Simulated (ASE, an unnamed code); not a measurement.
# Ta2H10C4Cl8O3 (P2_1/c) (108 atoms): cheaper and dearer calculations compared, part 2 of 3

Aim: see how far forces, energy, pressure and gap of Ta2H10C4Cl8O3 (P2_1/c) (108 atoms) move when the settings change, and what each change costs. A setting counts as converged where the r.m.s. difference of forces stays under 1 % of the r.m.s. force.

unnamed code; Kohn-Sham DFT, PBE+D4, PAW (set soft_2), plane waves.

The cell: 8 Ta, 40 H, 16 C, 32 Cl and 12 O. The levels lack spin–orbit coupling.

So far. Step 3 (Γ point alone): Forces differ from the reference by 56 meV/Å r.m.s., 8.5 % of their size, far over a tolerance of 1 %; the energy by +12 meV/atom, the pressure by +0.21 GPa and the gap by -0.031 eV. The setting is coarser than the default on purpose. Step 4 (Support functions medium): Forces differ from the reference by 4.6 meV/Å r.m.s., 0.70 % of their size, within a tolerance of 1 %; the energy by -2.7 meV/atom.

## (5) Cutoff 500 eV

A higher cutoff tests whether the basis of the reference is converged. It goes from 420 to 500 eV.

This step: Kohn-Sham DFT, PBE+D4, PAW (set soft_2), plane waves (unnamed code).

input.yaml

```yaml
crystal:
  lattice:
    - [6.6388, 0.0, 0.0]
    - [0.0, 26.0083, 0.0]
    - [-4.37581, 0.0, 9.71248]
  atoms:
    [... the 108 atom lines of step 2 ...]
kpoints:
  mp_grid: { grid: [2, 1, 2] }
hamiltonian:
  xc: pbe
  dispersion: d4
scf:
  occupations: { method: gaussian, width: 0.05 }
output:
  forces: true
  stress: true
  populations: true
  dos:
    method: { smearing: { sigma: 0.1 } }
    de: 0.1
    projected: { site_lists: { C: [C], Cl: [Cl], H: [H], O: [O], Ta: [Ta] } }
  eigenvalues: true
basis:
  ecutwfc: "500 eV"
```

Launch:

```bash
> dft run input.yaml --threads 4 --pin off --max-ram 8192MiB --backend cpu --events-out ev --progress --plain --runs-dir out
```

Numbers of over 12 decimals in the logs are rounded to 6 here.

Output:

```text
[...]
Crystal: 108 atoms, lattice volume = 1676.995 Å³
Basis set: ecut = 500 eV, 42531 PW (Γ), exchange–correlation on 100×384×160 points (8 copies of the dense FFT grid, shifted against one another)
Bands: 360, of which v1, the nominal top of the filled ones, is band 252 counted from 1 (251 counted from 0)
Symmetry: 1 space group operations
[...]
k-points: 4
[...]
SCF iter   1: F=—  HF=-125531.942652 eV  |F-HF|=—  |Δ(HF+E_count)|=         —  Δρ=3.48e-3  dr2=2.99e-1  ethr=1.77e-3  ⟨swp⟩=6.0  Hψ=6187  notcnv=0  defer=67
[...]
SCF iter  10: F=—  HF=-125531.857091 eV  |F-HF|=—  |Δ(HF+E_count)|=   2.04e-7  Δρ=2.93e-6  dr2=1.68e-7  ethr=1.47e-10  ⟨swp⟩=2.5  Hψ=1904  notcnv=0  defer=333
SCF iter  11: F=-125531.857091 eV  HF=-125531.857091 eV  |F-HF|=1.06e-8  |Δ(HF+E_count)|=   3.03e-8  Δρ=7.44e-7  dr2=1.37e-8  ethr=1.98e-11  ⟨swp⟩=14.0  Hψ=8303  notcnv=0
SCF 1 converged in 11 iterations: F = -125531.857091 eV  dr2 = 1.37e-8
[...]
SCF converged after 11 iterations
Free energy (F): -125531.857091 eV
[...]
Internal energy: -125531.857091 eV  (E = F + TS)
E sigma→0 (E₀):  -125531.857091 eV
Fermi energy:    2.757879 eV
[...]
Σ components = -125531.857091   (vs F -125531.857091, Δ=0.00e0)
--- Forces (eV/Å), atoms counted from 1 ---
  atom   1  Ta    -0.45566964    -1.65245396     0.11925376
  atom   2  Ta     1.08431901    -0.30370526    -0.02578122
  atom   3  Ta     0.43718491    -0.85475506    -0.23567037
  atom   4  Ta     0.25248434     0.32672226    -0.37161938
[...]
atom 108  O      0.18340560    -0.90510280    -0.54968592
  max |Σ_I F_I| component: 1.77e-5 eV/Å
--- Stress (GPa, compression-positive) ---
        1.599891      -0.088964      -0.246089
       -0.088964       1.837411       0.079929
       -0.246089       0.079929       2.270688
  P = ⅓ Tr σ = 1.9027 GPa (19.027 kbar)
--- Band table (eV) ---
[...]
--- Löwdin populations: 108 sites ---
  site symbol       q [e]
     0     Ta     11.7269
     1     Ta     11.7374
     2     Ta     11.7173
[...]
107      O      6.3070
  spilling = 0.007368 (of n_electrons = 504.000000)
```

The job ended after 66 s (4 threads of Intel Xeon 6975P-C (Granite Rapids), shared host; peak memory 6.2 GiB; 4.2 min of CPU time).

Forces differ from the reference by 3.8 meV/Å r.m.s., 0.58 % of their size, within a tolerance of 1 %; the energy by -1.8 meV/atom.

## (6) Support functions low

The cell is solved in localised support functions. The level low gives here a grid of 36×144×60 points and a radius of 3.72 Å.

This step: Kohn-Sham DFT, PBE+D4, PAW (set soft_2), localised support functions (low) (unnamed code).

input.yaml, the sections that differ from step 5:

```yaml
scf:
  occupations: { method: gaussian, width: 0.05 }
  eigensolver: { kind: { support_functions: { accuracy: low } } }
  max_iter: 150
output:
  forces: true
  stress: true
# crystal, kpoints, hamiltonian: as in step 5
# basis: removed
```

Output:

```text
[...]
Crystal: 108 atoms, lattice volume = 1676.995 Å³
Basis set: ecut = 420 eV, 32745 PW (Γ), exchange–correlation on 90×384×150 points (8 copies of the dense FFT grid, shifted against one another)
Bands: 303, of which v1, the nominal top of the filled ones, is band 252 counted from 1 (251 counted from 0)
Symmetry: 1 space group operations
k-points: 4
[...]
Eigensolver: Support functions (low, 36×144×60 points, laid for a spacing of at most 0.186952 Å, radius 3.720223 Å, up to 3.776299 Å in less dense regions, 5 species' potentials softened for the grid, 4 wholly corrected for its errors in the mean over positions, 5 with the egg-box correction, energy correction by stochastic trace)
[...]
SCF iter   1: F=—  HF=-125546.658898 eV  |F-HF|=—  |Δ(HF+E_count)|=         —  Δρ=8.64e-2  dr2=1.64e2  ethr=1.00e-1
[...]
SCF iter  10: F=—  HF=-125531.899336 eV  |F-HF|=—  |Δ(HF+E_count)|=   5.85e-3  Δρ=2.60e-5  dr2=4.83e-5  ethr=3.30e-8  κ⁻¹=2.7e-6(r=7)
SCF iter  11: F=-125531.903564 eV  HF=-125531.903571 eV  |F-HF|=7.19e-6  |Δ(HF+E_count)|=   4.24e-3  Δρ=1.44e-5  dr2=1.18e-5  ethr=9.59e-9
SCF 1 converged in 11 iterations: F = -125531.948134 eV  dr2 = 1.18e-5
[...]
SCF converged after 11 iterations
[...]
Free energy (F): -125531.948134 eV
[...]
Internal energy: -125531.948134 eV  (E = F + TS)
E sigma→0 (E₀):  -125531.948134 eV
Fermi energy:    2.758280 eV
[...]
Σ components = -125531.948134   (vs F -125531.948134, Δ=0.00e0)
--- Forces (eV/Å), atoms counted from 1 ---
  atom   1  Ta    -0.45733385    -1.65030512     0.11823853
  atom   2  Ta     1.08584524    -0.30178892    -0.02529136
  atom   3  Ta     0.43954203    -0.85683003    -0.23462719
  atom   4  Ta     0.24962263     0.32392490    -0.37240549
[...]
atom 108  O      0.18502453    -0.90473277    -0.54827685
  max |Σ_I F_I| component: 2.82e-3 eV/Å
--- Stress (GPa, compression-positive) ---
        1.602921      -0.088738      -0.245035
       -0.088737       1.840863       0.079805
       -0.245033       0.079806       2.269017
  P = ⅓ Tr σ = 1.9043 GPa (19.043 kbar)
--- Band table (eV) ---
[...]
```

Wall time 80 s (4 threads); peak memory 2.9 GiB; 5 min of CPU time.

Keys that differ from the reference: support_functions.accuracy = "low" and scf.max_iter = 150.

Forces differ from the reference by 4.7 meV/Å r.m.s., 0.72 % of their size, within a tolerance of 1 %; the energy by -2.7 meV/atom. It took 80 s and 11 cycles; the reference's time can't be set against it, since the two runs asked for unlike analyses.

## (7) Cutoff 350 eV

A lower cutoff means fewer plane waves; the question is what that does to the forces. It goes from 420 to 350 eV.

This step: Kohn-Sham DFT, PBE+D4, PAW (set soft_2), plane waves (unnamed code).

input.yaml, the sections that differ from step 6:

```yaml
scf:
  occupations: { method: gaussian, width: 0.05 }
output:
  forces: true
  stress: true
  populations: intrinsic
  dos:
    method: { smearing: { sigma: 0.1 } }
    de: 0.1
    projected: { site_lists: { C: [C], Cl: [Cl], H: [H], O: [O], Ta: [Ta] } }
  eigenvalues: true
basis:
  ecutwfc: "350 eV"
# crystal, kpoints, hamiltonian: as in step 6
```

Output:

```text
Warning: basis.ecutwfc = 350 eV is below the records' recommended 420 eV, and the density's cutoff is lower with it unless basis.ecutrho_ratio is high enough to keep the records' density cutoff: compare with a run at a higher cutoff
[...]
Crystal: 108 atoms, lattice volume = 1676.995 Å³
Basis set: ecut = 350 eV, 24893 PW (Γ), exchange–correlation on 90×320×144 points (8 copies of the dense FFT grid, shifted against one another)
Bands: 360, of which v1, the nominal top of the filled ones, is band 252 counted from 1 (251 counted from 0)
Symmetry: 1 space group operations
[...]
k-points: 4
[...]
SCF iter   1: F=—  HF=-125529.811862 eV  |F-HF|=—  |Δ(HF+E_count)|=         —  Δρ=4.17e-3  dr2=3.12e-1  ethr=1.77e-3  ⟨swp⟩=6.0  Hψ=6164  notcnv=0  defer=65
[...]
SCF iter  10: F=—  HF=-125529.741170 eV  |F-HF|=—  |Δ(HF+E_count)|=   2.56e-7  Δρ=2.56e-6  dr2=1.38e-7  ethr=1.49e-10  ⟨swp⟩=2.2  Hψ=1900  notcnv=0  defer=368
SCF iter  11: F=-125529.741170 eV  HF=-125529.741170 eV  |F-HF|=1.22e-8  |Δ(HF+E_count)|=   6.05e-8  Δρ=7.68e-7  dr2=1.42e-8  ethr=1.98e-11  ⟨swp⟩=13.5  Hψ=7786  notcnv=0
SCF 1 converged in 11 iterations: F = -125529.741170 eV  dr2 = 1.42e-8
[...]
SCF converged after 11 iterations
Free energy (F): -125529.741170 eV
[...]
Internal energy: -125529.741170 eV  (E = F + TS)
E sigma→0 (E₀):  -125529.741170 eV
Fermi energy:    2.758282 eV
[...]
Σ components = -125529.741170   (vs F -125529.741170, Δ=0.00e0)
--- Forces (eV/Å), atoms counted from 1 ---
  atom   1  Ta    -0.45696397    -1.65376063     0.12659437
  atom   2  Ta     1.08579381    -0.30466440    -0.03287379
  atom   3  Ta     0.43844753    -0.85440446    -0.24329453
  atom   4  Ta     0.25127288     0.32768791    -0.36404449
[...]
atom 108  O      0.19046572    -0.93824365    -0.55957330
  max |Σ_I F_I| component: 1.35e-5 eV/Å
--- Stress (GPa, compression-positive) ---
        1.716165      -0.089879      -0.242378
       -0.089879       1.876836       0.079494
       -0.242378       0.079494       2.337181
  P = ⅓ Tr σ = 1.9767 GPa (19.767 kbar)
--- Band table (eV) ---
[...]
--- intrinsic populations: 108 sites ---
  site symbol       q [e]
     0     Ta     11.7546
     1     Ta     11.7659
     2     Ta     11.7449
[...]
107      O      6.3552
  spilling = 0.000000 (of n_electrons = 504.000000)
```

Run time: 38 s. Hardware: 4 threads; peak memory 6.3 GiB; 2.5 min of CPU time.

The program notes that the cutoff lies under the one recommended for these potentials.

Forces differ from the reference by 18 meV/Å r.m.s., 2.7 % of their size, over a tolerance of 1 %; the energy by +18 meV/atom and the pressure by +0.065 GPa.

## (8) All settings compared

Each row is set against the plane-wave reference (Kohn-Sham DFT, PBE+D4, PAW (set soft_2), plane waves; r.m.s. force component 0.658 eV/Å). Energies are set beside the reference only for runs with its functional, potentials and electron count. The program adds a Pulay correction for the finite basis to its stress, so pressure follows the cutoff otherwise than in a code without one. Times are for 4 threads of Intel Xeon 6975P-C (Granite Rapids), shared host. The reference's time includes the DOS and grids, which some other runs skip.

```csv
run,"Δ force, r.m.s. (meV/Å)",share of r.m.s. force (%),Δ energy (meV/atom),Δ pressure (GPa),Δ gap (eV),cycles,time,host memory (GiB)
reference,-,-,-,-,-,11,56 s,6.0
Γ point alone,55.7,8.46,11.5,0.214,-0.0306,11,13 s,2.1
support functions medium,4.59,0.698,-2.71,-0.0085,0.0018,14,2 min,3.6
cutoff 500 eV,3.81,0.579,-1.85,-0.0092,-1.0e-4,11,66 s,6.2
support functions low,4.73,0.718,-2.69,-0.0076,0.0038,11,80 s,2.9
cutoff 350 eV,18.1,2.74,17.7,0.0648,-7.0e-4,11,38 s,6.3
```

## (9) The reference in detail

With the settings judged, the reference run is read for its physics.

Neighbours are counted within 1.34 Å (H-C), 3.18 Å (Cl-Ta), 1.85 Å (C-C), 1.73 Å (C-O), 2.76 Å (O-Ta).

Length of the force by element and coordination:

```csv
element,coordination,atoms,mean length of the force (eV/Å),spread,least,most
C,all,16,1.86,0.713,0.729,3.53
Cl,all,32,0.372,0.338,0.0239,1.35
H,all,40,0.795,0.506,0.109,2.20
O,all,12,1.20,0.499,0.543,2.27
O,2,4,1.09,0.440,0.626,1.68
O,3,8,1.25,0.518,0.543,2.27
Ta,all,8,1.22,0.354,0.555,1.72
```

Löwdin charges by element and coordination (they lack the spilled electrons, 0.034 e an atom on average):

```csv
element,coordination,atoms,mean charge (e),spread,least,most
C,all,16,-0.157,0.0886,-0.251,-0.0602
Cl,all,32,-0.274,0.0429,-0.339,-0.174
H,all,40,0.215,0.0117,0.191,0.238
O,all,12,-0.375,0.109,-0.533,-0.276
O,2,4,-0.528,0.0055,-0.533,-0.519
O,3,8,-0.299,0.0142,-0.323,-0.276
Ta,all,8,1.36,0.0826,1.26,1.45
```

States in the cell by windows of 1 eV, zero at the Fermi level; the larger projections on atomic orbitals stand beside the total:

```csv
from (eV),to (eV),total,Cl p,Ta d,C p,O p,H s
-10,-9,0.0,0.0,0.0,0.0,0.0,0.0
-9,-8,19.0,0.2,0.4,8.2,6.0,2.9
-8,-7,14.3,0.2,0.7,4.9,6.3,1.5
-7,-6,22.3,0.9,1.4,6.7,8.6,3.3
-6,-5,29.9,6.0,3.8,7.5,7.3,4.2
-5,-4,62.9,27.5,7.9,11.5,6.4,6.4
-4,-3,56.4,40.5,5.9,2.9,3.9,2.0
-3,-2,76.6,61.2,1.0,2.0,9.3,2.1
-2,-1,38.6,34.2,0.3,0.6,2.6,0.6
-1,1,0.0,0.0,0.0,0.0,0.0,0.0
1,2,31.8,8.0,22.1,0.1,0.3,0.1
2,3,15.5,1.6,9.8,0.2,2.8,0.1
3,4,0.7,0.1,0.4,0.0,0.1,0.0
4,5,24.2,4.0,9.7,3.3,0.6,0.8
```

Between -26 and -10 eV lie 120 more states.

The stored curve holds about 440 of the 504 electrons; the rest, give or take the few that broadening carries across the Fermi level, lie in deeper levels below its range.

The levels nearest the highest filled one (over half full), pooled over k-points and spins:

```csv
level less the highest filled one (eV),occupation
-0.145,2
-0.144,2
-0.0659,2
-0.0658,2
-2.0e-4,2
0,2
2.72,0
2.73,0
2.73,0
2.73,0
2.79,0
2.79,0
```

Valence density in the ab plane at fractional z = 0.146, with atoms of Ta and H and C and Cl and O within 0.2 Å of it. It is the smooth field of the valence electrons, not physical close to the nuclei.

Values in e/Å³, 13 rows by 16 columns, each cell a mean:
```
0.7 1.0 0.9 1.0 0.5 0.2 0.3 0.4 0.6 0.7 0.6 0.3 0.1 0.0 0.0 0.2
0.1 0.3 0.4 0.5 0.6 1.6 2.8 2.8 1.6 0.5 0.5 0.7 0.5 0.2 0.1 0.1
0.1 0.3 0.8 1.2 1.2 1.0 0.3 0.1 0.1 0.2 0.4 0.6 0.5 0.2 0.1 0.0
0.1 0.0 0.0 0.0 0.0 0.0 0.1 0.0 0.0 0.0 0.0 0.1 0.3 0.5 0.6 0.3
0.1 0.0 0.0 0.0 0.0 0.1 0.1 0.2 0.3 0.3 0.2 0.2 0.3 0.4 0.4 0.2
0.0 0.0 0.0 0.1 0.3 0.3 0.2 0.1 0.1 0.2 0.8 2.7 3.3 1.5 0.5 0.2
0.1 0.0 0.0 0.1 0.1 0.1 0.0 0.0 0.0 0.0 0.2 0.3 0.4 0.5 0.6 0.5
0.0 0.0 0.0 0.0 0.1 0.1 0.3 1.1 1.6 0.7 0.2 0.0 0.0 0.0 0.0 0.0
0.0 0.0 0.1 0.1 0.0 0.1 0.2 1.0 1.5 0.7 0.2 0.1 0.1 0.1 0.1 0.0
0.0 0.0 0.0 0.1 0.1 0.1 0.1 0.1 0.1 0.0 0.1 0.2 0.3 0.2 0.1 0.0
0.2 0.4 0.3 0.3 0.3 0.5 0.9 0.8 0.3 0.1 0.0 0.0 0.0 0.0 0.0 0.0
0.3 0.8 1.3 1.4 0.9 0.4 0.1 0.0 0.1 0.2 0.5 0.6 0.4 0.2 0.1 0.1
0.2 0.6 0.4 0.3 0.2 0.2 0.1 0.0 0.0 0.1 0.1 0.1 0.1 0.0 0.0 0.0
```
Columns run along a (6.6 Å), rows up along b (26.0 Å). Atoms in or near the plane, at fractional coordinates: Ta at (0.44, 0.89), H at (0.94, 0.52), H at (0.07, 0.06), H at (0.06, 0.15), C at (0.21, 0.13), Cl at (0.12, 0.94), Cl at (0.23, 0.82), O at (0.50, 0.38), O at (0.75, 0.58).

Electrostatic potential energy in the ab plane at fractional z = 0.146, with atoms of Ta and H and C and Cl and O within 0.2 Å of it. With pseudopotentials it is smooth inside the atoms' cores, unlike the true potential.

Ten even steps from '_' (-38 eV) to '@' (9 eV), each cell a mean:
```
%%**++**%%@@@@@@@@%%****%%@@@@@@@@@@
++______==##**++++**##%%@@@@@@@@@@@@
@@@@%%%%##==________++%%%%@@@@@@@@@@
@@@@%%**++++**++**##%%**--::++%%@@@@
@@@@**..__..++@@@@@@@@@@%%%%%%@@@@@@
@@@@@@@@%%@@@@@@@@@@@@@@@@@@@@@@@@@@
@@@@@@@@@@@@@@@@@@@@@@@@@@@@@@%%%%@@
@@@@@@@@@@@@@@@@@@%%%%%%@@%%##++++##
@@@@@@@@@@@@@@@@%%########%%@@@@@@@@
@@@@@@@@@@%%%%@@@@%%%%%%==::==##@@@@
@@@@@@@@@@@@@@@@@@@@@@%%**----**%%@@
%%@@@@@@@@@@@@@@@@@@@@@@%%##****++==
@@@@@@@@@@@@@@@@@@@@@@@@@@@@@@@@@@@@
@@@@@@@@@@@@@@@@@@@@@@@@@@@@@@@@@@@@
@@@@@@@@@@@@@@##::..--%%@@@@@@@@@@@@
@@@@@@@@@@@@@@@@##**##@@@@@@@@@@@@@@
@@@@@@@@@@@@@@@@@@@@@@@@@@%%%%%%@@@@
@@@@@@@@@@@@@@@@@@@@@@@@@@@@@@@@@@@@
@@@@@@@@@@%%##++**%%@@@@@@@@@@@@@@@@
@@%%@@@@%%%%##**##@@@@@@@@@@@@@@@@@@
**----....==%%@@@@@@@@@@@@@@@@@@@@@@
@@%%**==++##@@@@@@@@@@##****%%@@@@@@
##--++####%%%%@@@@@@@@@@@@@@@@@@@@@@
@@@@@@@@@@@@@@@@@@@@@@@@@@@@@@@@@@@@
```
Columns run along a (6.6 Å; values clipped at the 3rd and 97th percentile), rows up along b (26.0 Å). Atoms in or near the plane, at fractional coordinates: Ta at (0.44, 0.89), H at (0.94, 0.52), H at (0.07, 0.06), H at (0.06, 0.15), C at (0.21, 0.13), Cl at (0.12, 0.94), Cl at (0.23, 0.82), O at (0.50, 0.38), O at (0.75, 0.58).

Mean Löwdin charges: C -0.16, Cl -0.27, H +0.22, O -0.38, Ta +1.36 e (they miss 0.74 % of the electrons, so they add up to more than the cell's charge). The largest share in the top eV of filled states is Cl p (87 % of the projected weight), and in the lowest eV of empty states Ta d (72 % of the projected weight).

(Part 2 of 3 ends here.)

[Logs are printed without paths, hosts, clocks, repeated set-up lines and the standing remarks that a program may print on its own settings, such as how far it seeks lower states.]

[Hosts, paths, dates, database ids (printed as entryN), source tags and the programs' standing remarks are cut or masked in the printed files.]
